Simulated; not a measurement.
# The substitutional impurity Rb_Mg in MgSc2S4 (Fd-3m) at charge −1, part 2 of 2

Wanted: the geometry of Rb_Mg at charge −1 in MgSc2S4 (Fd-3m), and the states that it brings. We take a cell of 56 host atoms with 1 Mg taken out and 1 Rb put in.

Plane-wave PAW DFT, PBEsol; relaxation and single points of a defect supercell at fixed charge in a uniform background.

So far: Set-up; Geometry, PBEsol.

### Step 3. Single point

Level of this step: plane-wave PAW DFT, PBEsol; single point of a charged defect supercell on the structure relaxed with PBEsol.

This run also reports how far each state near the gap is spread.

qm1.point/input.yaml

```yaml
crystal:
  checkpoint: "../qm1.relax_smeared.run"
  host: checkpoint
total_charge: -1
basis:
  ecutwfc: 420
  xc_grid: 2
hamiltonian:
  xc: pbesol
kpoints:
  mp_grid: { grid: [1, 1, 1] }
scf:
  occupations: { method: fermi_dirac, width: 0.01 }
  max_iter: 60
output:
  forces: true
  eigenvalues: true
  charged_corrections:
    epsilon: 6.61
    static_epsilon: 15.67
    defect_position: [0.25, 0.75, 0.75]
  eigenstates: { localisation: true }
  populations: true
  band_densities: [{ bands: [v1, v1] }, { bands: [c1, c1] }]
  write_density: true
  write_potential: true
  volumetric_format: npy
  elf: true
checkpoint:
  read: "../qm1.relax_smeared.run"
  write: "../qm1.point.run"
  compress: false
  write_wavefunctions: false
  write_every: 100000
```

Started as:

```console
$ dft run input.yaml --threads 4 --pin off --max-ram 7536MiB --backend cpu --events-out ev --progress --plain --runs-dir out
```

Numbers of over 12 decimals in the logs are rounded to 6 here.

Log:

```text
[...]
crystal.checkpoint: the structure is that of <dir>, a `relax` run, at its step 6: its result, under pbesol at a charge of -1 e; 56 atoms read, 0 with a starting moment; crystal.structure_sha256 for this input is
[...]
Crystal: 56 atoms, lattice volume = 1184.527 Å³
Basis set: ecut = 420 eV, 23031 PW (Γ), exchange–correlation on 144×144×144 points (8 copies of the dense FFT grid, shifted against one another)
Bands: 280, of which v1, the nominal top of the filled ones, is band 224 counted from 1 (223 counted from 0)
Symmetry: 1 space group operations
[...]
k-points: 1
[...]
SCF iter   1: F=—  HF=-78792.141877 eV  |F-HF|=—  |Δ(HF+E_count)|=         —  Δρ=9.87e-7  dr2=2.54e-8  ethr=1.79e-11  ⟨swp⟩=3.0  Hψ=691  notcnv=0
[...]
SCF iter   2: F=-78792.141877 eV  HF=-78792.141877 eV  |F-HF|=9.84e-9  |Δ(HF+E_count)|=   9.95e-9  Δρ=6.99e-7  dr2=1.44e-8  ethr=5.66e-12  ⟨swp⟩=7.0  Hψ=1380  notcnv=0
SCF 1 converged in 2 iterations: F = -78792.141877 eV  dr2 = 1.44e-8
[...]
SCF converged after 2 iterations
Free energy (F): -78792.141877 eV
[...]
Internal energy: -78792.141877 eV  (E = F + TS)
E sigma→0 (E₀):  -78792.141877 eV
Fermi energy:    6.864119 eV
[...]
--- Forces (eV/Å), atoms counted from 1 ---
  atom   1  Mg     0.00249959    -0.00241441    -0.00158606
  atom   2  Mg     0.00238632     0.00275490     0.00237026
  [... 3 atoms left out ...]
  atom   6  Rb     0.00108508    -0.00000391     0.00118039
  [... 19 atoms left out ...]
  atom  26  S      0.00207989    -0.00171844    -0.00301053
  [... 6 atoms left out ...]
  atom  33  S      0.00033655    -0.00031581    -0.00045013
  [... 2 atoms left out ...]
  atom  36  S      0.00029245    -0.00160943    -0.00094876
  [... 1 atom left out ...]
  atom  38  S     -0.00186204    -0.00253353     0.00191992
  [... 3 atoms left out ...]
  atom  42  S      0.00329408     0.00277679     0.00152648
  [... 2 atoms left out ...]
  atom  45  S     -0.00177854     0.00001391    -0.00133268
  [... 3 atoms left out ...]
  atom  49  S     -0.00076601    -0.00155137     0.00082031
  atom  50  S     -0.00056405    -0.00130585     0.00048240
  [... 3 atoms left out ...]
  atom  54  S     -0.00190946     0.00130544    -0.00204269
  [... 2 atoms left out ...]
  max |Σ_I F_I| component: 2.84e-5 eV/Å
--- Charged-cell corrections in eV (Makov–Payne, q = -1.000 e, ε = 6.610 of the electrons, 15.670 with the ions) ---
[...]
E_corr1          = +0.292086  (monopole, q²α_M/2εL)
  F Makov-Payne    = n/a  (the rows are of the electrons' constant alone; dft place-levels tells what screens the charge)
[...]
--- Band table (eV) ---
[...]
--- Löwdin populations: 56 sites ---
  site symbol       q [e]
     0     Mg      8.5480
     1     Mg      8.5480
  [... 3 atoms left out ...]
     5     Rb      8.2713
  [... 19 atoms left out ...]
    25      S      6.5352
  [... 6 atoms left out ...]
    32      S      6.7402
  [... 2 atoms left out ...]
    35      S      6.7402
  [... 1 atom left out ...]
    37      S      6.5355
  [... 3 atoms left out ...]
    41      S      6.5357
  [... 2 atoms left out ...]
    44      S      6.7402
  [... 3 atoms left out ...]
    48      S      6.7401
    49      S      6.7403
  [... 3 atoms left out ...]
    53      S      6.5352
  [... 2 atoms left out ...]
  spilling = 0.004984 (of n_electrons = 448.000000)
--- Band densities, each state counted as filled ---
  window                                       electrons  max residual (eV)  cut levels
  bands: [v1, v1]                               2.000000             1.5e-9           1
  bands: [c1, c1]                               2.000000             7.7e-6           1
```

Elapsed: 3.2 s, on 4 threads of Intel Xeon 6975P-C (Granite Rapids), shared host; peak memory 1.3 GiB; 11 s of CPU time.

States next to the filling edge at the first k-point, on the run's own zero (eigenstates.tsv). The participation number counts the atoms that a state is spread over, of 56; bands count from 0.

| spin | band | energy (eV) | occupation | participation | largest share on | share |
| --- | --- | --- | --- | --- | --- | --- |
| both | 218 | 5.703 | 2.00 | 20.1 | S42 | 0.10 |
| both | 219 | 5.705 | 2.00 | 21.9 | S38 | 0.10 |
| both | 220 | 5.706 | 2.00 | 20.6 | S26 | 0.10 |
| both | 221 | 6.071 | 2.00 | 33.5 | S42 | 0.06 |
| both | 222 | 6.072 | 2.00 | 35.6 | S38 | 0.05 |
| both | 223 | 6.073 | 2.00 | 33.9 | S26 | 0.05 |
| both | 224 | 7.652 | 0.00 | 29.7 | Sc11 | 0.05 |
| both | 225 | 7.652 | 0.00 | 29.7 | Sc11 | 0.05 |
| both | 226 | 7.687 | 0.00 | 27.5 | Sc23 | 0.08 |
| both | 227 | 8.126 | 0.00 | 30.1 | Sc20 | 0.05 |
| both | 228 | 8.126 | 0.00 | 30.1 | Sc21 | 0.05 |

Under PBEsol at the zone centre alone, the highest filled state is spread over 34 of 56 atoms, and the lowest empty one, 1.58 eV above it, is spread over 30 of 56 atoms.

Löwdin populations of the atoms near the centre, and their excess over far atoms of the same element, which can also hold differences between inequivalent host sites (the log counts sites from 0):

| atom | distance from the centre (Å) | electrons | excess |
| --- | --- | --- | --- |
| Rb6 | 0.01 | 8.271 | - |
| S42 | 2.79 | 6.536 | -0.183 |
| S38 | 2.80 | 6.535 | -0.183 |
| S54 | 2.80 | 6.535 | -0.183 |
| S26 | 2.80 | 6.535 | -0.183 |
| S36 | 4.35 | 6.740 | 0.022 |
| S33 | 4.36 | 6.740 | 0.022 |
| S45 | 4.36 | 6.740 | 0.022 |

Smooth density of the highest filled band in the ac plane at fractional y = 0.750, through the centre, with atoms of Rb and Mg within 0.45 Å of it.

Ten even steps from '0' (0.01 × 1e-3 Å⁻³) to '9' (3.31 × 1e-3 Å⁻³), each cell a mean:
```
000000000000000000100000111100
001110000000000012431001356520
001221000000100015652001379841
001221122211000025642000136631
000114898621000012321000002221
000014845620000000000000000000
000000258510000000011000010000
001210156311110001344100243100
012332101123210001476301587310
012332000123210000255212588410
001111000011100000011101233200
000000000000000000000000000000
000000000111100001100000001110
013431000245420012310000013321
026973000259941013321000013431
026984100148841012221000002210
013542100024420000110000000000
001100000001100000000000000000
000110000000000000000000000000
001343100121000000122100111000
001365200354200000122100122110
000133101355310000111000122210
000011100222100000000000011110
000000000000000000000000000000
```
Columns run along a (10.6 Å), rows up along c (10.6 Å). Atoms in or near the plane, at fractional coordinates: Rb at (0.25, 0.75), Mg at (0.75, 0.25).

Smooth density of the lowest empty band in the ac plane at fractional y = 0.750, through the centre, with atoms of Rb and Mg within 0.45 Å of it.

Ten steps, logarithmic in the rise over the least value, from '0' (0.01 × 1e-3 Å⁻³) to '9' (2.36 × 1e-3 Å⁻³), each cell a mean:
```
876667777766667889999999999998
753345666654346899999999999998
753124555531146789988888888998
765323455323457788853566536888
776543343334567889864121257898
876655300455677889875201368898
876554211345667889874100358898
766433344334567888862343237888
764223455422356789866777657898
752135566542146789999999999998
765456677665457899999999999998
877777788777778888899999999888
888888888888888877778888887778
899988999989999875467788765467
899977888878999864135677652357
999854666537999876534555434578
999863233247999987654333346788
999974100258999988765211356788
999973111258999987764221356788
999852454337999887643444345678
899866777757999875334666542467
899988888888999864246777763357
899988999989999876667888876667
888778888887888888888999888888
```
Columns run along a (10.6 Å), rows up along c (10.6 Å). Atoms in or near the plane, at fractional coordinates: Rb at (0.25, 0.75), Mg at (0.75, 0.25).

Electrostatic potential energy in the ac plane at fractional y = 0.750, through the centre, with atoms of Rb and Mg within 0.45 Å of it. With pseudopotentials it is smooth inside the atoms' cores, unlike the true potential.

Ten even steps from '_' (-19 eV) to '@' (11 eV), each cell a mean:
```
@@@@@@@@@@@@@@@@@@@@@@@@@@@@@@@@@@@@@@@@@@@@@@@@@@@@@@@@@@@@
@@@@@@@@@@@@@@@@@@@@@@@@@@@@@@@@@@@@%%%%%%@@@@@@@@%%%%%%@@@@
@@@@@@@@@@@@@@%%%%@@@@@@@@@@@@@@@@%%%%##%%%%@@@@%%%%##%%%%@@
@@@@@@@@@@%%**++++##%%@@@@@@@@@@@@%%%%##%%%%@@@@%%%%##%%@@@@
@@@@@@@@%%==______::**%%@@@@@@@@@@@@%%%%%%@@@@@@@@%%%%@@@@@@
@@@@@@@@##::________==%%@@@@@@@@@@@@@@@@@@@@@@@@@@@@@@@@@@@@
@@@@@@@@##::________++%%@@@@@@@@@@@@@@@@@@@@@@@@@@@@@@@@@@@@
@@@@@@@@%%**--....==##@@@@@@@@@@@@%%%%%%%%@@@@@@%%%%%%%%@@@@
@@@@@@@@@@%%%%####%%@@@@@@@@@@@@@@%%####%%%%@@@@%%%%##%%%%@@
@@@@@@@@@@@@@@@@@@@@@@@@@@@@@@@@@@%%%%%%%%@@@@@@%%%%%%%%@@@@
@@@@@@@@@@@@@@@@@@@@@@@@@@@@@@@@@@@@@@%%@@@@@@@@@@@@%%@@@@@@
@@@@@@@@@@@@@@@@@@@@@@@@@@@@@@@@@@@@@@@@@@@@@@@@@@@@@@@@@@@@
@@@@@@@@@@@@@@@@@@@@@@@@@@@@@@@@@@@@@@@@@@@@@@@@@@@@@@@@@@@@
@@@@@@%%%%%%@@@@@@@@%%%%%%@@@@@@@@@@@@@@@@@@@@@@@@@@@@@@@@@@
@@@@%%%%##%%@@@@@@%%%%##%%%%@@@@@@@@@@@@@@@@@@@@@@@@@@@@@@@@
@@@@%%%%##%%@@@@@@%%%%##%%%%@@@@@@@@@@@@%%##****##%%@@@@@@@@
@@@@@@%%%%%%@@@@@@@@%%%%%%@@@@@@@@@@@@%%**::....==##%%@@@@@@
@@@@@@@@@@@@@@@@@@@@@@@@@@@@@@@@@@@@@@##==______..**%%@@@@@@
@@@@@@@@@@@@@@@@@@@@@@@@@@@@@@@@@@@@@@%%++______..**%%@@@@@@
@@@@%%%%%%%%@@@@@@%%%%%%%%@@@@@@@@@@@@%%##++--==**%%@@@@@@@@
@@@@%%####%%%%@@@@%%%%##%%%%@@@@@@@@@@@@%%%%%%%%%%@@@@@@@@@@
@@@@%%%%%%%%@@@@@@%%%%%%%%%%@@@@@@@@@@@@@@@@@@@@@@@@@@@@@@@@
@@@@@@@@@@@@@@@@@@@@@@@@@@@@@@@@@@@@@@@@@@@@@@@@@@@@@@@@@@@@
@@@@@@@@@@@@@@@@@@@@@@@@@@@@@@@@@@@@@@@@@@@@@@@@@@@@@@@@@@@@
```
Columns run along a (10.6 Å; values clipped at the 3rd and 97th percentile), rows up along c (10.6 Å). Atoms in or near the plane, at fractional coordinates: Rb at (0.25, 0.75), Mg at (0.75, 0.25).

From the caveats of place-levels on the PBEsol run of this state at the zone centre alone, each cut to its opening words:

- charge −1: it parts from the run at its places by a charge that spreads by about 4.6 Å along one vector (1.8 Å or more is wide), by its potential at epsilon 6.61, taken [...]
- charge −1: its only k-point is the zone centre, where a defect's energies can be off by tenths of an eV or more
- charge −1: its alignment with the host at atomic sites is doubtful: the mean over the far sites moves by +0.0627 eV from their farther parts to their nearer, more than [...]

### Step 4. Results

| Quantity | Value |
| --- | --- |
| charge | −1 |
| total moment | none, the run has no spin polarisation |
| energy gained in the first finished relaxation of this state as set up | 3.28 eV, from the randomly displaced start |
| largest displacement from the ideal sites | 0.36 Å |
| neighbours of Rb6 | S 2.80, S 2.80, S 2.80, S 2.80, S 4.35, S 4.35, S 4.35, S 4.35, S 4.36, S 4.36, S 4.36, S 4.36, S 4.36, S 4.36 Å |
| move of Rb6 off its site | 0.01 Å |
| highest filled state at the first k-point | spread over 34 of 56 atoms |
| lowest empty state at the first k-point | 1.58 eV above it, spread over 30 of 56 atoms |

What this shows: At charge −1 the cell relaxes by 3.28 eV from its start (a figure that depends in part on that start) in its first finished relaxation; after the last one (PBEsol) atoms stand up to 0.36 Å from the ideal sites; at the first k-point the highest filled state is spread over 34 of 56 atoms and the lowest empty one lies 1.58 eV above it. place-levels (PBEsol) holds charge −1 at 0 μB. The energy fell by 3.281 eV from the randomly displaced start; against the sites as typed, S26 ends farthest off, by 0.36 Å, once the mean shift is taken out. Against a neutral run at the same places, place-levels reads the difference in charge as wide (4.61 Å where it is widest against the cell, wide from 1.83 Å); the carrier so read can be that of either run. Limits: sampling at the zone centre alone can move energies of charged and open-shell states by tenths of an eV or more in cells of this size; PBEsol makes the gap too small and tends to spread out bound carriers.

[Logs are printed without paths, hosts, clocks, repeated set-up lines and the standing remarks that a program may print on its own settings, such as how far it seeks lower states.]

[Hosts, paths, dates, database ids (printed as entryN), source tags and the programs' standing remarks are cut or masked in the printed files.]

[A defect's name tells the site on which it was built; relaxed atoms can leave that site.]

[For some hosts the program warned that the k-mesh of the response run may be too coarse for force constants and the static dielectric constant; such warnings are not shown here.]
